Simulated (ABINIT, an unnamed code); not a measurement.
# Er (P6_3/mmc): electron-phonon coupling, part 2 of 6

How strong is the electron-phonon coupling in Er (P6_3/mmc)?

ABINIT 10.8.3; DFT PBE, scalar-relativistic, plane waves, PseudoDojo norm-conserving, 4f in core pseudopotentials.

So far. Step 3 (Relaxation): The volume changes by -0.1 % in this run and stands -0.1 % from the first cell. Step 4 (Self-consistent run for the response): The cell stands at -1.1 GPa: the relaxation ran with a smoothed and higher cutoff and on another k mesh. The relaxed cell has a = 3.564, c = 5.564 Å (conventional setting).

### Step 5. Zone-centre response

At q = 0 one unit cell holds all displacements. The response is solved for single atoms along the cell's directions, and symmetry skips those that follow from others. The crystal is treated as a metal, which screens a static field, so no field response is asked.

File dfpt_gamma.abi:

```

# common to the responses
getwfk_filepath "gso_WFK"
kptopt 2
nqpt 1
qpt 0.0 0.0 0.0
asr 0
chneut 0

# displacements
rfphon 1
rfatpol 1 2
rfdir 1 1 1
tolvrs 1.0d-10
prtwf 0
prtpot 1

# basis, mesh and filling
ecut 22.0
ngkpt 12 12 6
nshiftk 1
shiftk 0.0 0.0 0.0
istwfk *1
occopt 7
tsmear 0.01
nband 18
nstep 100
diemac 1000000.0
prtebands 0
prtgsr 0

# cell and atoms
acell 3*1.0 Angstrom
rprim 
    3.563923418 0.0 0.0
    -1.781961709 3.086448217 0.0
    0.0 0.0 5.563654283
ntypat 1
znucl 68
natom 2
typat 1 1
xred 
    1/3 2/3 0.25
    2/3 1/3 0.75
pp_dirpath "./pseudo"
pseudos "Er.upf"
```

Launch:

```bash
$ OMP_NUM_THREADS=1 mpirun -n 16 abinit dfpt_gamma.abi > dfpt_gamma.log
```

Numbers of over 12 decimals in the logs are rounded to 6 here.

dfpt_gamma.abo, the main output file:

```text
[banners, grids, parts of the stress and lines that vanish by symmetry left out]
- input  file    -> dfpt_gamma.abi
- output file    -> dfpt_gamma.abo
- root for input  files -> dfpt_gammai
- root for output files -> dfpt_gammao

 Symmetries : space group P6_3/m m c (#194); Bravais hP (primitive hexag.)
================================================================================
 Values of the parameters that define the memory need of the present run (RF).
     intxc =       0      iscf =       7    lmnmax =       7     lnmax =       7
     mgfft =      48  mpssoang =       4    mqgrid =    3001     natom =       2
  nloc_mem =       1    nspden =       1   nspinor =       1    nsppol =       1
      nsym =      24    n1xccc =    2501    ntypat =       1    occopt =       7
   xclevel =       2
-    mband =          18        mffmem =           1         mkmem =          28
-   mkqmem =          28        mk1mem =          28           mpw =        2061
      nfft =       43200          nkpt =         436
- my_mband =          18
================================================================================
================================================================================

--------------------------------------------------------------------------------
------------- Echo of variables that govern the present computation ------------
--------------------------------------------------------------------------------
-
- outvars: echo of selected default values
-   iomode0 =  0 , fftalg0 =312 , wfoptalg0 =  0
-
- outvars: echo of global parameters not present in the input file
-  max_nthreads =    1
-
 -outvars: echo values of preprocessed input variables
 [... echo left out ...]
================================================================================

 chkinp: Checking input parameters for consistency.

[...]
== DATASET  1 ==================================================================
-   mpi_nproc: 16, omp_nthreads: 1 (-1 if OMP is not activated)

--- !DatasetInfo
iteration_state: {dtset: 1, }
dimensions: {natom: 2, nkpt: 436, mband: 18, nsppol: 1, nspinor: 1, nspden: 1, mpw: 2061, }
cutoff_energies: {ecut:  22.0, pawecutdg:  -1.0, }
electrons: {nelect:   2.20000000E+01, charge:   0.00000000E+00, occopt:   7.00000000E+00, tsmear:   1.00000000E-02, }
meta: {optdriver: 1, rfphon: 1, }
...

 mkfilename: getwfk from: gso_WFK

 Real(R)+Recip(G) space primitive vectors, cartesian coordinates (Bohr,Bohr^-1):
 R(1)=  6.7348392  0.0000000  0.0000000  G(1)=  0.1484816  0.0857259  0.0000000
 R(2)= -3.3674196  5.8325418  0.0000000  G(2)=  0.0000000  0.1714518  0.0000000
 R(3)=  0.0000000  0.0000000 10.5137829  G(3)=  0.0000000  0.0000000  0.0951132
 Unit cell volume ucvol=  4.1299434E+02 bohr^3
 Angles (23,13,12)=  9.00000000E+01  9.00000000E+01  1.20000000E+02 degrees
 setup1 : take into account q-point for computing boxcut.

 getcut: wavevector=  0.0000  0.0000  0.0000  ngfft=  30  30  48
         ecut(hartree)=     22.000   => boxcut(ratio)=   2.11125

--- Pseudopotential description ------------------------------------------------
- pspini: atom type   1  psp file is ./pseudo/Er.upf

   1.24190340E+03                                ecore*ucvol(ha*bohr**3)
--------------------------------------------------------------------------------

 ==>  initialize data related to q vector <==

 The list of irreducible perturbations for this q vector is:
    1)    idir= 1    ipert=   1
    2)    idir= 3    ipert=   1

[...]
The perturbation idir=   2  ipert=   1 is
 symmetric of a previously calculated perturbation.
 So, its SCF calculation is not needed.

 The perturbation idir=   1  ipert=   2 is
 symmetric of a previously calculated perturbation.
 So, its SCF calculation is not needed.

 The perturbation idir=   2  ipert=   2 is
 symmetric of a previously calculated perturbation.
 So, its SCF calculation is not needed.

 The perturbation idir=   3  ipert=   2 is
 symmetric of a previously calculated perturbation.
 So, its SCF calculation is not needed.

--------------------------------------------------------------------------------
 Perturbation wavevector (in red.coord.)   0.000000  0.000000  0.000000
 Perturbation : displacement of atom   1   along direction   1
 Found     2 symmetries that leave the perturbation invariant.

[...]
dfpt_looppert : total number of electrons, from k and k+q
  fully or partially occupied states are    2.200000E+01 and    2.200000E+01.
 Initialisation of the first-order wave-functions :
  ireadwf=   0

--- !BeginCycle
iteration_state: {dtset: 1, }
solver: {iscf: 7, nstep: 100, nline: 4, wfoptalg: 0, }
tolerances: {tolvrs: 1.00E-10, }
...

     iter   2DEtotal(Ha)        deltaE(Ha) residm    vres2
-ETOT  1   1.008699     -1.033E+03 1.501E+00 7.070E+01
 ETOT  2  0.648603     -3.601E-01 2.416E-01 6.961E+00
 ETOT  3  0.643455     -5.148E-03 3.711E-02 2.688E-01
 ETOT  4  0.643254     -2.017E-04 1.555E-02 2.242E-03
 ETOT  5  0.643253     -6.978E-07 7.964E-03 4.218E-04
[...]
At SCF step   10       vres2   =  1.47E-12 < tolvrs=  1.00E-10 =>converged.
[...]
Mean square residual over all n,k,spin=   43.449E-09; max=  20.235E-05

 Thirteen components of 2nd-order total energy (hartree) are
 1,2,3: 0th-order hamiltonian combined with 1st-order wavefunctions
     kin0=   7.10645104E+02 eigvalue=   1.49194839E+02  local=  -4.00884064E+02
 4,5,6: 1st-order hamiltonian combined with 1st and 0th-order wfs
 loc psp =  -1.45313015E+03  Hartree=   3.65175037E+02     xc=  -9.17174013E+01
 note that "loc psp" includes a xc core correction that could be resolved
 7,8,9: eventually, occupation + non-local contributions
    edocc=   1.53046194E+02     enl0=   1.47432089E+02   enl1=  -6.12653442E+02
 1-9 gives the relaxation energy (to be shifted if some occ is /=2.0)
   erelax=  -1.03289180E+03
 10,11,12 Non-relaxation  contributions : frozen-wavefunctions and Ewald
 fr.local=   6.91057403E+02 fr.nonlo=   3.06243909E+02  Ewald=   9.38233888E+00
 13,14 Frozen wf xc core corrections (1) and (2)
 frxc 1  =  -1.54123963E+02  frxc 2 =   1.80975363E+02
 Resulting in :
 2DEtotal=    0.6432529135E+00 Ha. Also 2DEtotal=    0.175038034843E+02 eV
    (2DErelax=   -1.0328917976E+03 Ha. 2DEnonrelax=    1.0335350505E+03 Ha)
    (  non-var. 2DEtotal :    6.4325302827E-01 Ha)

[...]
Perturbation wavevector (in red.coord.)   0.000000  0.000000  0.000000
 Perturbation : displacement of atom   1   along direction   3
 Found     6 symmetries that leave the perturbation invariant.

--------------------------------------------------------------------------------

--------------------------------------------------------------------------------

 dfpt_looppert : total number of electrons, from k and k+q
  fully or partially occupied states are    2.200000E+01 and    2.200000E+01.
 Initialisation of the first-order wave-functions :
  ireadwf=   0

--- !BeginCycle
iteration_state: {dtset: 1, }
solver: {iscf: 7, nstep: 100, nline: 4, wfoptalg: 0, }
tolerances: {tolvrs: 1.00E-10, }
...

     iter   2DEtotal(Ha)        deltaE(Ha) residm    vres2
-ETOT  1   19.053930038511     -2.809E+03 3.614E+00 5.486E+04
[...]
ETOT 10   4.522563      8.185E-12 6.183E-07 1.118E-10
 ETOT 11   4.522563     -2.274E-12 2.173E-07 9.212E-12

 At SCF step   11       vres2   =  9.21E-12 < tolvrs=  1.00E-10 =>converged.
[...]
Mean square residual over all n,k,spin=   27.085E-11; max=  21.730E-08

 Thirteen components of 2nd-order total energy (hartree) are
 1,2,3: 0th-order hamiltonian combined with 1st-order wavefunctions
     kin0=   1.75832843E+03 eigvalue=   3.63361678E+02  local=  -9.93696875E+02
 4,5,6: 1st-order hamiltonian combined with 1st and 0th-order wfs
 loc psp =  -4.17354946E+03  Hartree=   1.20797291E+03     xc=  -2.26010841E+02
 note that "loc psp" includes a xc core correction that could be resolved
 7,8,9: eventually, occupation + non-local contributions
    edocc=   3.56869330E+02     enl0=   3.56393675E+02   enl1=  -1.47288714E+03
 1-9 gives the relaxation energy (to be shifted if some occ is /=2.0)
   erelax=  -2.82321831E+03
 10,11,12 Non-relaxation  contributions : frozen-wavefunctions and Ewald
 fr.local=   1.66141971E+03 fr.nonlo=   7.39594938E+02  Ewald=   3.61245960E+02
 13,14 Frozen wf xc core corrections (1) and (2)
 frxc 1  =  -3.75798357E+02  frxc 2 =   4.41278618E+02
 Resulting in :
 2DEtotal=    0.4522562993E+01 Ha. Also 2DEtotal=    0.123065208416E+03 eV
    (2DErelax=   -2.8232183053E+03 Ha. 2DEnonrelax=    2.8277408683E+03 Ha)
    (  non-var. 2DEtotal :    4.5225643489E+00 Ha)

[...]
---- first-order wavefunction calculations are completed ----

 ==> Compute Derivative Database <==

 [... matrices left out ...]
  Phonon wavevector (reduced coordinates) :  0.00000  0.00000  0.00000
 Phonon energies in Hartree :
  -2.524791E-06 -2.524790E-06  1.295751E-05  3.050312E-04  3.050312E-04
   5.178886E-04
 Phonon frequencies in cm-1    :
- -5.541276E-01 -5.541274E-01  2.843844E+00  6.694661E+01  6.694661E+01
-  1.136634E+02

== END DATASET(S) ==============================================================
================================================================================

 -outvars: echo values of variables after computation
            acell      1.8897261259E+00  1.8897261259E+00  1.8897261259E+00 Bohr
           etotal      4.5225629927E+00
            fcart      0.0000000000E+00  0.0000000000E+00  0.0000000000E+00
           strten      0.0000000000E+00  0.0000000000E+00  0.0000000000E+00
================================================================================
```

Hardware: 16 MPI ranks of Arm Neoverse V2, shared host.

Numbers from this step:

```
largest acoustic frequency at the zone centre before the sum rule : 2.84 cm⁻¹
highest optical zone-centre mode (no LO-TO term)                  : 113.7 cm⁻¹
lowest optical zone-centre mode                                   : 66.95 cm⁻¹
```

The acoustic modes at Γ come out as far as 2.8 cm⁻¹ from zero, where they should vanish, a small numerical error.

### Step 6. Phonons on a q mesh

Linear response treats each wavevector of the 4×4×2 mesh in the unit cell; the first-order potentials are kept for the electron-phonon matrix elements.

File dfpt_q.abi:

```
ndtset 7

# wavevectors
qpt1 0.25 0.0 0.0
qpt2 0.5 0.0 0.0
qpt3 0.25 0.25 0.0
qpt4 0.0 0.0 0.5
qpt5 0.25 0.0 0.5
qpt6 0.5 0.0 0.5
qpt7 0.25 0.25 0.5

# displacements
getwfk_filepath "gso_WFK"
getwfq_filepath "gso_WFK"
kptopt 3
nqpt 1
rfphon 1
rfatpol 1 2
rfdir 1 1 1
tolvrs 1.0d-10
prtwf 0
prtpot 1

# basis, mesh and filling
ecut 22.0
ngkpt 12 12 6
nshiftk 1
shiftk 0.0 0.0 0.0
istwfk *1
occopt 7
tsmear 0.01
nband 18
nstep 100
diemac 1000000.0
prtebands 0
prtgsr 0

# cell and atoms
acell 3*1.0 Angstrom
rprim 
    3.563923418 0.0 0.0
    -1.781961709 3.086448217 0.0
    0.0 0.0 5.563654283
ntypat 1
znucl 68
natom 2
typat 1 1
xred 
    1/3 2/3 0.25
    2/3 1/3 0.75
pp_dirpath "./pseudo"
pseudos "Er.upf"
```

Launch:

```bash
$ OMP_NUM_THREADS=1 mpirun -n 16 abinit dfpt_q.abi > dfpt_q.log
```

dfpt_q.abo, the main output file:

```text
[banners, grids, parts of the stress and lines that vanish by symmetry left out]
- input  file    -> dfpt_q.abi
- output file    -> dfpt_q.abo
- root for input  files -> dfpt_qi
[...]
DATASET    1 : space group P6_3/m m c (#194); Bravais hP (primitive hexag.)
[...]
nfft =       43200          nkpt =         864
[...]
DATASET    2 : space group P6_3/m m c (#194); Bravais hP (primitive hexag.)
[...]
nfft =       43200          nkpt =         864
[...]
DATASET    3 : space group P6_3/m m c (#194); Bravais hP (primitive hexag.)
[...]
nfft =       43200          nkpt =         864
[...]
DATASET    4 : space group P6_3/m m c (#194); Bravais hP (primitive hexag.)
[...]
nfft =       43200          nkpt =         864
[...]
DATASET    5 : space group P6_3/m m c (#194); Bravais hP (primitive hexag.)
[...]
nfft =       43200          nkpt =         864
[...]
DATASET    6 : space group P6_3/m m c (#194); Bravais hP (primitive hexag.)
[...]
nfft =       43200          nkpt =         864
[...]
DATASET    7 : space group P6_3/m m c (#194); Bravais hP (primitive hexag.)
[...]
nfft =       43200          nkpt =         864
[...]
== DATASET  1 ==================================================================
[...]
cutoff_energies: {ecut:  22.0, pawecutdg:  -1.0, }
[...]
Perturbation : displacement of atom   1   along direction   1
[...]
-ETOT  1   35.929344004949     -1.145E+03 1.801E+00 6.011E+05
 ETOT  2   84.343150104603      4.841E+01 8.583E-01 1.478E+06
 ETOT  3   1.832502     -8.251E+01 1.680E-01 1.869E+03
 ETOT  4   1.697565     -1.349E-01 3.565E-02 1.238E+01
 ETOT  5   1.694245     -3.321E-03 1.308E-02 1.037E-01
[...]
At SCF step   14       vres2   =  3.85E-12 < tolvrs=  1.00E-10 =>converged.
[...]
Perturbation : displacement of atom   1   along direction   2
[...]
-ETOT  1   1.584350     -1.045E+03 1.528E+00 6.072E+01
[...]
At SCF step   12       vres2   =  7.11E-11 < tolvrs=  1.00E-10 =>converged.
[...]
Perturbation : displacement of atom   1   along direction   3
[...]
-ETOT  1   11.559369036062     -2.724E+03 4.300E+00 1.873E+04
[...]
At SCF step   13       vres2   =  4.87E-11 < tolvrs=  1.00E-10 =>converged.
[...]
Phonon wavevector (reduced coordinates) :  0.25000  0.00000  0.00000
 Phonon energies in Hartree :
[...]
Phonon frequencies in cm-1    :
-  4.296334E+01  4.421992E+01  7.037847E+01  8.137371E+01  8.922060E+01
-  1.126407E+02
[...]
== DATASET  2 ==================================================================
[...]
cutoff_energies: {ecut:  22.0, pawecutdg:  -1.0, }
[...]
Perturbation : displacement of atom   1   along direction   1
[...]
-ETOT  1   12.522484207860     -1.187E+03 2.793E+00 4.531E+04
[...]
At SCF step   13       vres2   =  8.08E-12 < tolvrs=  1.00E-10 =>converged.
[...]
Perturbation : displacement of atom   1   along direction   2
[...]
-ETOT  1   2.289202     -1.057E+03 1.620E+00 5.877E+01
[...]
Perturbation : displacement of atom   1   along direction   3
[...]
-ETOT  1   7.421539     -2.647E+03 3.817E+00 2.573E+03
[...]
Phonon wavevector (reduced coordinates) :  0.50000  0.00000  0.00000
 Phonon energies in Hartree :
[...]
Phonon frequencies in cm-1    :
-  5.722658E+01  6.732309E+01  9.112389E+01  1.005521E+02  1.032203E+02
-  1.040987E+02
[...]
== DATASET  3 ==================================================================
[...]
cutoff_energies: {ecut:  22.0, pawecutdg:  -1.0, }
[...]
Perturbation : displacement of atom   1   along direction   1
[...]
-ETOT  1   6.895196     -1.118E+03 1.762E+00 2.464E+04
[...]
Perturbation : displacement of atom   1   along direction   3
[...]
-ETOT  1   7.499813     -2.649E+03 4.058E+00 3.395E+03
[...]
Phonon wavevector (reduced coordinates) :  0.25000  0.25000  0.00000
 Phonon energies in Hartree :
[...]
Phonon frequencies in cm-1    :
-  6.906337E+01  7.201652E+01  7.931873E+01  9.773471E+01  9.986052E+01
-  1.003388E+02
[...]
== DATASET  4 ==================================================================
[...]
cutoff_energies: {ecut:  22.0, pawecutdg:  -1.0, }
[...]
Perturbation : displacement of atom   1   along direction   1
[...]
-ETOT  1   1.049556     -1.032E+03 1.488E+00 8.324E+01
[...]
Perturbation : displacement of atom   1   along direction   3
[...]
-ETOT  1   298.13122714186     -2.937E+03 4.560E+00 4.296E+06
[...]
Phonon wavevector (reduced coordinates) :  0.00000  0.00000  0.50000
 Phonon energies in Hartree :
[...]
Phonon frequencies in cm-1    :
-  4.859000E+01  4.859000E+01  4.859000E+01  4.859000E+01  8.221008E+01
-  8.221008E+01
[...]
== DATASET  5 ==================================================================
[...]
cutoff_energies: {ecut:  22.0, pawecutdg:  -1.0, }
[...]
Perturbation : displacement of atom   1   along direction   1
[...]
-ETOT  1   19.556552879848     -1.119E+03 1.525E+00 1.416E+05
[...]
Perturbation : displacement of atom   1   along direction   2
[...]
-ETOT  1   1.568400     -1.044E+03 1.427E+00 6.143E+01
[...]
Perturbation : displacement of atom   1   along direction   3
[...]
-ETOT  1   97.797606484799     -2.777E+03 4.503E+00 7.456E+05
[...]
Phonon wavevector (reduced coordinates) :  0.25000  0.00000  0.50000
 Phonon energies in Hartree :
[...]
Phonon frequencies in cm-1    :
-  6.428932E+01  6.428944E+01  6.454450E+01  6.454450E+01  9.480420E+01
-  9.480428E+01
[...]
== DATASET  6 ==================================================================
[...]
cutoff_energies: {ecut:  22.0, pawecutdg:  -1.0, }
[...]
Perturbation : displacement of atom   1   along direction   1
[...]
-ETOT  1   9.169710     -1.180E+03 2.532E+00 2.368E+04
[...]
Perturbation : displacement of atom   1   along direction   2
[...]
-ETOT  1   2.090253     -1.057E+03 1.351E+00 5.459E+01
[...]
Perturbation : displacement of atom   1   along direction   3
[...]
-ETOT  1   18.443313807494     -2.669E+03 4.567E+00 4.764E+04
[...]
Phonon wavevector (reduced coordinates) :  0.50000  0.00000  0.50000
 Phonon energies in Hartree :
[...]
Phonon frequencies in cm-1    :
-  6.809992E+01  6.809992E+01  7.763307E+01  7.763307E+01  1.012955E+02
-  1.012955E+02
[...]
== DATASET  7 ==================================================================
[...]
cutoff_energies: {ecut:  22.0, pawecutdg:  -1.0, }
[...]
Perturbation : displacement of atom   1   along direction   1
[...]
-ETOT  1   5.333377     -1.115E+03 1.572E+00 1.214E+04
[...]
At SCF step   11       vres2   =  3.77E-11 < tolvrs=  1.00E-10 =>converged.
[...]
Perturbation : displacement of atom   1   along direction   3
[...]
-ETOT  1   20.720546866635     -2.672E+03 7.451E+00 6.360E+04
[...]
ETOT 11   4.526735     -2.547E-11 8.332E+00 3.684E-10
 ETOT 12   4.526735     -6.730E-11 1.353E+01 3.808E-12
 At SCF step   12       vres2   =  3.81E-12 < tolvrs=  1.00E-10 =>converged.
[...]
Phonon wavevector (reduced coordinates) :  0.25000  0.25000  0.50000
 Phonon energies in Hartree :
[...]
Phonon frequencies in cm-1    :
-  5.495655E+01  5.495655E+01  8.974934E+01  8.974934E+01  1.027214E+02
-  1.027214E+02
[...]
fcart7     0.0000000000E+00  0.0000000000E+00  0.0000000000E+00
       
================================================================================
```

Numbers from this step:

```
lowest mode on the q mesh (acoustic ones at the zone centre apart) : 42.96 cm⁻¹
```

Frequencies (cm⁻¹) before the sum rule at the irreducible wavevectors but Γ, which is solved apart; negative means imaginary. Frequencies by wavevector:

| q (fractions) | star | mode 1 | mode 2 | mode 3 | mode 4 | mode 5 | mode 6 |
| --- | --- | --- | --- | --- | --- | --- | --- |
| 0.25 0 0 | 6 | 42.96 | 44.22 | 70.38 | 81.37 | 89.22 | 112.6 |
| 0.5 0 0 | 3 | 57.23 | 67.32 | 91.12 | 100.5 | 103.2 | 104.1 |
| 0.25 0.25 0 | 6 | 69.06 | 72.02 | 79.32 | 97.73 | 99.86 | 100.3 |
| 0 0 0.5 | 1 | 48.59 | 48.59 | 48.59 | 48.59 | 82.21 | 82.21 |
| 0.25 0 0.5 | 6 | 64.29 | 64.29 | 64.54 | 64.54 | 94.8 | 94.8 |
| 0.5 0 0.5 | 3 | 68.1 | 68.1 | 77.63 | 77.63 | 101.3 | 101.3 |
| 0.25 0.25 0.5 | 6 | 54.96 | 54.96 | 89.75 | 89.75 | 102.7 | 102.7 |

(Part 2 of 6 ends here.)

[Host names and launcher messages were left out of these logs when they were recorded.]

[Logs are printed without paths, hosts, clocks, repeated set-up lines and the standing remarks that a program may print on its own settings, such as how far it seeks lower states.]

[Hosts, paths, dates, database ids (printed as entryN), source tags and the programs' standing remarks are cut or masked in the printed files.]
